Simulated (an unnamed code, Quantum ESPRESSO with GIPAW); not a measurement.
# ZrO2: working out the 17O quadrupolar coupling

A plane-wave PAW calculation (PBEsol, the unnamed code) gives this electric field gradient, in 10²¹ V/m² and Cartesian axes, at one O site of ZrO2 (atom 3; bound to Zr4; site symmetry 2mm):

```
     -0.5918        0.0000        0.0000
      0.0000        1.0232        0.0000
      0.0000        0.0000       -0.4315
```

17O has spin 5/2, Q = -0.02558 barn and |γ|/2π = 5.7742 MHz/T. The cell is the P4_2/nmc form of a database entry, atoms relaxed, static and at 0 K. 

**Task.** Find C_Q, η_Q and ν_Q, and the shift and width of the central transition under fast MAS at 14.1 T and 18.8 T.

1. The tensor is symmetric and traceless. Its eigenvalues, ordered by size, are V_xx = -0.4315, V_yy = -0.5918 and V_zz = 1.0232.

2. η_Q = (V_xx − V_yy)/V_zz = 0.157.

3. C_Q = eQV_zz/h. One unit of 10²¹ V/m² with one barn gives 24.18 MHz, so C_Q = 24.18 × −0.02558 × 1.0232 = -0.633 MHz. A spectrum shows its size, not its sign.

4. ν_Q = 3C_Q/[2I(2I−1)] = 0.095 MHz in size, and P_Q = |C_Q|√(1 + η²/3) = 0.635 MHz.

5. The resonances lie at ν0 = 81.42 and 108.56 MHz, so ν_Q/ν0 is 0.001 at most and second order holds. The centre of gravity moves by δ_Q = −(3/40)(P_Q/ν0)² F × 10⁶ ppm, with F = [I(I+1) − 3/4]/[I²(2I−1)²] = 0.08: -0.366 ppm at 14.1 T and -0.206 ppm at 18.8 T.

6. Summing the second-order term over orientations gives a full width of 0.818 ppm (0.067 kHz) and 0.460 ppm (0.050 kHz). In ppm both fall as 1/B²: (14.1/18.8)² = 0.562. The spinning rate must pass the static width for this shape to show cleanly.

The run (unnamed code, SCF and fields at the nuclei, PBEsol, ZrO2, 6 atoms, k-mesh 5×5×4, cutoff 420 eV) took 2 s on 4 threads of Arm Neoverse V1, shared host.

[Banner, clock, file and message-heading lines were taken out of the pw.x and gipaw.x logs.]

[Logs are printed without paths, hosts, clocks, repeated set-up lines and the standing remarks that a program may print on its own settings, such as how far it seeks lower states.]

[Hosts, paths, dates, database ids (printed as entryN), source tags and the programs' standing remarks are cut or masked in the printed files.]

[This study's Quantum ESPRESSO runs used a patched development version (8.0dev).]
